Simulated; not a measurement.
**LiBr (Fm-3m): refractive index against wavelength**

The refractive index of LiBr (Fm-3m) below the direct gap (4.94 eV on the mesh) is read from one computed spectrum, n = √(Re ε).

Cell: a, b, c = 3.890, 3.890, 3.890 Å (primitive vectors), 2 atoms.

Method: PBE, independent particles, k-mesh 12×12×12 with interpolation inside its cells, Gaussian parameter 0.15 eV.

Launch of the response step: `dft run input.yaml --threads 4 --pin off --max-ram 8192MiB --backend cpu --events-out ev --progress --plain --runs-dir out`. The run took 4 s, on 4 threads of Intel(R) Xeon(R) Platinum 8488C (Sapphire Rapids) (shared host).

```
wavelength (nm)  photon energy E (eV)       n
            850                 1.459  1.9558
            700                 1.771  1.9674
            633                 1.959  1.9756
            532                 2.331  1.9952
            450                 2.755  2.0237
            405                 3.061  2.0490
            365                 3.397       ?
```

In the single-oscillator model n² − 1 = E₀E_d/(E₀² − E²), so 1/(n² − 1) = E₀/E_d − E²/(E₀E_d) is linear in E².

Working, on the rows shown:

| x = E² (eV²) | y = 1/(n² − 1) |
| --- | --- |
| 2.12762 | 0.353963 |
| 3.13716 | 0.348352 |
| 3.83641 | 0.344472 |
| 5.43137 | 0.335478 |
| 7.59115 | 0.323064 |
| 9.37179 | 0.312656 |

Means: x̄ = 5.2493, ȳ = 0.33633. Σ(x − x̄)(y − ȳ) = -0.2208, Σ(x − x̄)² = 38.71. Slope = -0.2208 / 38.71 = -0.005702; intercept = ȳ − slope · x̄ = 0.36626. Turned back into n, the line misses the rows shown by at most 0.00042.

Q: Predict the last column of the withheld row from the fit.

A: At x = 11.538 the line gives y = 0.30047, that is 2.0804. The run gave 2.0826, so the extrapolation is off by 0.0022, 1.7 % of the range in the table.

Refitted with all rows, the slope is -0.005763 and the intercept 0.36652. These give E₀ = √(intercept/−slope) = 7.97 eV and E_d = E₀/intercept = 21.8 eV; E₀ is 1.6 times the direct gap. The electronic limit at long wavelengths, without lattice vibrations, is n = √(1 + 1/intercept) = 1.931. Excitons are left out and so are local fields; PBE gaps are as a rule too small. Spin-orbit coupling is left out.

[Logs are printed without paths, hosts, clocks, repeated set-up lines and the standing remarks that a program may print on its own settings, such as how far it seeks lower states.]
